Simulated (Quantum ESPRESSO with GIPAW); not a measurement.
# BAs: from the crystal structure to its NMR spectrum

Wanted: NMR shieldings for each site of BAs.

Method: DFT, PBEsol, plane-wave PAW (pslibrary 1.0.0 recipes), scalar-relativistic, GIPAW; a patched development version of the program, in Quantum ESPRESSO with GIPAW 8.0dev (patched build).

## Step 1: Set-up

It takes space group F-43m (No. 216, cubic). The conventional cell has a = 4.777 Å, b = 4.777 Å, c = 4.777 Å, α = 90.00°, β = 90.00°, γ = 90.00°. Nearest to As lie 4 B at 2.07 Å. Nearest to B lie 4 As at 2.07 Å. Farther neighbours are not listed.

The cell is an entry of the Crystallography Open Database; it need not be the form that is stable at ambient conditions.

## Step 2: Self-consistent run

First the ground state. The response equations take the occupied wavefunctions as exact, so conv_thr is set much tighter than for an energy. No empty states are asked for: the response is solved without them. The mesh has a spacing of 0.19 Å⁻¹ at most. The PAW files were made with ld1.x from the pslibrary 1.0.0 recipes, with GIPAW reconstruction switched on.

scf.in reads:

```
&control
  calculation = 'scf'
  prefix = 'x'
  outdir = './tmp/'
  pseudo_dir = './'
/
&system
  ibrav = 0
  nat = 2
  ntyp = 2
  ecutwfc = 55
  ecutrho = 330
  nbnd = 9
/
&electrons
  conv_thr = 1.0d-10
  mixing_beta = 0.7
  electron_maxstep = 100
/
ATOMIC_SPECIES
  As 74.922 As.pbesol-dn-kjpaw_psl.1.0.0-gipaw.UPF
  B 10.810 B.pbesol-n-kjpaw_psl.1.0.0-gipaw.UPF
CELL_PARAMETERS angstrom
  0.00000000 2.38850000 2.38850000
  2.38850000 0.00000000 2.38850000
  2.38850000 2.38850000 0.00000000
ATOMIC_POSITIONS crystal
  As 0.25000000 0.25000000 0.25000000
  B 0.00000000 0.00000000 0.00000000
K_POINTS automatic
  12 12 12 0 0 0
```

Started as:

```bash
> mpirun -np 4 pw.x -nk 4 -in scf.in > scf.out
```

What it wrote:

```text
using ibrav=0 with symmetry is DISCOURAGED, use correct ibrav instead

     bravais-lattice index     =            0
     lattice parameter (alat)  =       6.3832  a.u.
     unit-cell volume          =     183.9087 (a.u.)^3
     number of atoms/cell      =            2
     number of atomic types    =            2
     number of electrons       =        18.00
     number of Kohn-Sham states=            9
     kinetic-energy cutoff     =      55.0000  Ry
     charge density cutoff     =     330.0000  Ry
     scf convergence threshold =      1.0E-10
     mixing beta               =       0.7000
     number of iterations used =            8  plain     mixing
     Exchange-correlation= SLA-PW-PSX-PSC
                           (   1   4  10   8   0   0   0)
[...]
As               15.00    74.92200     As( 1.00)
     B                 3.00    10.81000     B ( 1.00)

     24 Sym. Ops. (no inversion) found
[...]
number of k points=    72
[...]
Dense  grid:    18643 G-vectors     FFT dimensions: (  40,  40,  40)

     Smooth grid:    10081 G-vectors     FFT dimensions: (  32,  32,  32)

     Check: negative core charge=   -0.000002

     Initial potential from superposition of free atoms

     starting charge      17.9995, renormalised to      18.0000
     Starting wfcs are   13 randomized atomic wfcs

     Self-consistent Calculation

     iteration #  1     ecut=    55.00 Ry     beta= 0.70
     Davidson diagonalization with overlap
     ethr =  1.00E-02,  avg # of iterations =  2.0

     Threshold (ethr) on eigenvalues was too large:
     Diagonalizing with lowered threshold

     Davidson diagonalization with overlap
     ethr =  7.76E-04,  avg # of iterations =  1.0

     total energy              =    -364.80253529 Ry
     estimated scf accuracy    <       0.14410881 Ry

     iteration #  2     ecut=    55.00 Ry     beta= 0.70
     Davidson diagonalization with overlap
     ethr =  8.01E-04,  avg # of iterations =  2.8

     total energy              =    -364.83613313 Ry
     estimated scf accuracy    <       0.03350377 Ry

     iteration #  3     ecut=    55.00 Ry     beta= 0.70
[...]
total energy              =    -364.84171689 Ry
     estimated scf accuracy    <       0.00047514 Ry

[...]
total energy              =    -364.84192424 Ry
[...]
iteration # 11     ecut=    55.00 Ry     beta= 0.70
     Davidson diagonalization with overlap
     ethr =  1.99E-11,  avg # of iterations =  2.2

     total energy              =    -364.84192424 Ry
     estimated scf accuracy    <          2.0E-10 Ry

     iteration # 12     ecut=    55.00 Ry     beta= 0.70
     Davidson diagonalization with overlap
     ethr =  1.13E-12,  avg # of iterations =  3.4

     End of self-consistent calculation
     [one-electron energies left out]

!    total energy              =    -364.84192424 Ry
     total all-electron energy =     -4568.251064 Ry
     estimated scf accuracy    <          2.7E-12 Ry

     The total energy is the sum of the following terms:
     one-electron contribution =    -160.89968006 Ry
     hartree contribution      =      91.44896109 Ry
     xc contribution           =     -54.76775987 Ry
     ewald contribution        =    -126.84212275 Ry
     one-center paw contrib.   =    -113.78132264 Ry

     convergence has been achieved in  12 iterations
[...]
JOB DONE.
```

The job ended after 6.9 s (4 MPI ranks of Arm Neoverse V1, shared host; peak memory 0.39 GiB; 27 s of CPU time).

It converged in 12 cycles to an estimated accuracy of 3e-12 Ry, on 72 irreducible k-points.

## Step 3: GIPAW: job nmr

The job finds the current that a weak uniform field induces (applied as a long wave, q_gipaw) and the field that this current makes at each nucleus. On atoms with p or d valence electrons much of the paramagnetic part arises close to the nucleus, where the PAW partial waves rebuild the true states. pawproj makes the reconstruction use the PAW data sets' own projectors.

nmr.in reads:

```
&inputgipaw
  job = 'nmr'
  prefix = 'x'
  tmp_dir = './tmp/'
  restart_mode = 'from_scratch'
  verbosity = 'low'
  q_gipaw = 0.01
  spline_ps = .true.
  conv_threshold = 1.0d-11
  use_nmr_macroscopic_shape = .false.
  pawproj(1) = .true.
  pawproj(2) = .true.
/
```

Started as:

```bash
> mpirun -np 4 gipaw.x -in nmr.in > nmr.out
```

What it wrote:

```text
[banner, memory and clock lines left out]
[a note of our patched build left out]

     Parallelizing q-star over 1 images

     IMPORTANT: XC functional enforced from input :
     Exchange-correlation= PBESOL
                           (   1   4  10   8   0   0   0)
     Any further DFT definition will be discarded
     Please, verify this is what you really want

     Check: negative core charge=   -0.000002
[...]
alpha_pv=     71.6540 eV

     spline_ps is .false., expect some extrapolation errors

     q-space interpolation up to    66.00 Rydberg

     GIPAW job: nmr
     NMR macroscopic correction: no
[...]
Computing the magnetic susceptibility     isolve=0    ethr=  0.1000E-10
     Starting from scratch
     k-point #    1 of    72      pool #  1    cpu time:       0.6
[...]
End of magnetic susceptibility calculation

     f-sum rule (1st term):
           -10.1208          0.0000         -0.0000
            -0.0000        -10.1208          0.0000
             0.0000          0.0000        -10.1208

     f-sum rule (2nd term):
             0.0184         -0.0000          0.0000
             0.0000          0.0184          0.0000
             0.0000          0.0000          0.0184

     f-sum rule (should be   -10.0965):
           -10.1024          0.0000         -0.0000
            -0.0000        -10.1024          0.0000
             0.0000          0.0000        -10.1024

[... susceptibilities left out ...]
     Contributions to the NMR chemical shifts: -------------------------------

     Macroscopic shape contribution in ppm:                    0.00
             0.0000          0.0000          0.0000
             0.0000          0.0000          0.0000
             0.0000          0.0000          0.0000

     Core contribution in ppm:

     Atom  1  As  pos: (  0.353553  0.353553  0.353553)  core sigma:        2539.84
     Atom  2  B   pos: (  0.000000  0.000000  0.000000)  core sigma:         164.77

     Bare contribution in ppm:

     Atom  1  As  pos: (  0.353553  0.353553  0.353553)  bare sigma:          35.52
[...]
Atom  2  B   pos: (  0.000000  0.000000  0.000000)  bare sigma:         -31.78
[...]
Diamagnetic contribution in ppm:

     Atom  1  As  pos: (  0.353553  0.353553  0.353553)  dia sigma:         307.12
[...]
Atom  2  B   pos: (  0.000000  0.000000  0.000000)  dia sigma:           3.14
[...]
Paramagnetic contribution in ppm:

     Atom  1  As  pos: (  0.353553  0.353553  0.353553)  para sigma:        -487.11
[...]
Atom  2  B   pos: (  0.000000  0.000000  0.000000)  para sigma:         -27.32
[...]
Paramagnetic US occ-occ contribution in ppm:

     Atom  1  As  pos: (  0.353553  0.353553  0.353553)  para_oo sigma:          -1.96
[...]
Atom  2  B   pos: (  0.000000  0.000000  0.000000)  para_oo sigma:          -0.10
[...]
Paramagnetic US L_R Q_R contribution in ppm:

     Atom  1  As  pos: (  0.353553  0.353553  0.353553)  para_lq sigma:        -910.16
[...]
Atom  2  B   pos: (  0.000000  0.000000  0.000000)  para_lq sigma:          -2.42
[...]
Total NMR chemical shifts in ppm: ---------------------------------------
     (adopting the Simpson convention for anisotropy and asymmetry)-----------

     Atom  1  As  pos: (  0.353553  0.353553  0.353553)  Total sigma:        1483.25
          1483.2470          0.0000         -0.0000
            -0.0000       1483.2470         -0.0000
            -0.0000          0.0000       1483.2470

     As      1    anisotropy:     -0.00    eta:    0.0000
[...]
Atom  2  B   pos: (  0.000000  0.000000  0.000000)  Total sigma:         106.30
           106.2987         -0.0000          0.0000
            -0.0000        106.2987         -0.0000
             0.0000         -0.0000        106.2987

     B       2    anisotropy:     -0.00    eta:    0.0000
[...]
```

Run time: 75 s. Hardware: 4 MPI ranks; peak memory 0.24 GiB; 5 min of CPU time.

The f-sum rule is met to 0.0059 of 10.1 (0.06 %). Converged shieldings require that this miss be small, but a small miss does not prove them.

From the symmetric part of each tensor, with principal values σ11 ≤ σ22 ≤ σ33: σ_iso is their mean, the span is σ33 − σ11 and the skew 3(σ_iso − σ22)/span. (gipaw.x prints an anisotropy in another convention.)

| site | atom no. | atoms in cell | σ_iso (ppm) | span (ppm) | skew |
| --- | --- | --- | --- | --- | --- |
| As | 1 | 1 | 1483 | 0 | - |
| B | 2 | 1 | 106.3 | 0.0 | - |

The macroscopic shape term is switched off. For a spherical sample the valence susceptibility of this run would add about 7 ppm to every site, a rough estimate, since the susceptibility converges slowly and lacks part of the PAW terms. Differences within the crystal don't depend on it, but shieldings of different compounds can't be compared to better than a few ppm without it.

As and B sit on cubic site symmetry, where the tensor must be isotropic.

How the isotropic values are made up (ppm). The core part is that of the free atom's core; bare is the current of the smooth valence states; the last two are what the PAW spheres add to the diamagnetic and the paramagnetic current:

| site | core | bare | reconstruction, dia | reconstruction, para |
| --- | --- | --- | --- | --- |
| As | 2539.8 | 35.5 | 307.1 | -1399.2 |
| B | 164.8 | -31.8 | 3.1 | -29.8 |

## Step 4: From shieldings to shifts

A shielding is counted from the bare nucleus and a shift from a reference compound, with the opposite sign. Here the reference is a mean over several measured solids, with the slope held at one.

Reference lines, from the same functional and files: 11B: δ = (95.8 − σ), zero at BF3.Et2O, fitted to 4 measured values, from BN, Ca(BH4)2 and LiBH4, with a scatter of 2.2 ppm r.m.s., with σ taken with the shape term of a sphere (6.7 ppm here). Kinds of site that fitted badly were split off after the misses were seen, so the scatter is that of the points kept.

Covalently bonded atoms count as neighbours within 1.18 times the sum of their radii. Otherwise a cation's neighbours lie within 1.2 times its shortest bond (1.3 for large cations, each anion's radius taken off where they differ), and an anion's are the cations that count it.

| site | atom no. | atoms in cell | surroundings | bonds (Å) | δ_iso (ppm) |
| --- | --- | --- | --- | --- | --- |
| As | 1 | 1 | AsB4 | 2.069 | - |
| B | 2 | 1 | BAs4 | 2.069 | -17.1 |

## Step 5: Results

* 11B shift: -17.1 ppm
* 75As shielding without shape term: 1483 ppm

**Reading.** 11B has one site (BAs4), with isotropic shift -17.1 ppm. No sound run at another cutoff or mesh is at hand, so convergence rests on the f-sum rule and on experience with these files. This build of gipaw.x prints that it is not audited and that its numbers are no references by themselves. It also reports spline_ps as false although the input sets it; why was not traced.

[Banner, clock, file and message-heading lines were taken out of the pw.x and gipaw.x logs.]

[Logs are printed without paths, hosts, clocks, repeated set-up lines and the standing remarks that a program may print on its own settings, such as how far it seeks lower states.]

[Hosts, paths, dates, database ids (printed as entryN), source tags and the programs' standing remarks are cut or masked in the printed files.]

[Where no reference line passes its bar on scatter, no shift is given, so a measured shift of this compound may stand uncompared.]
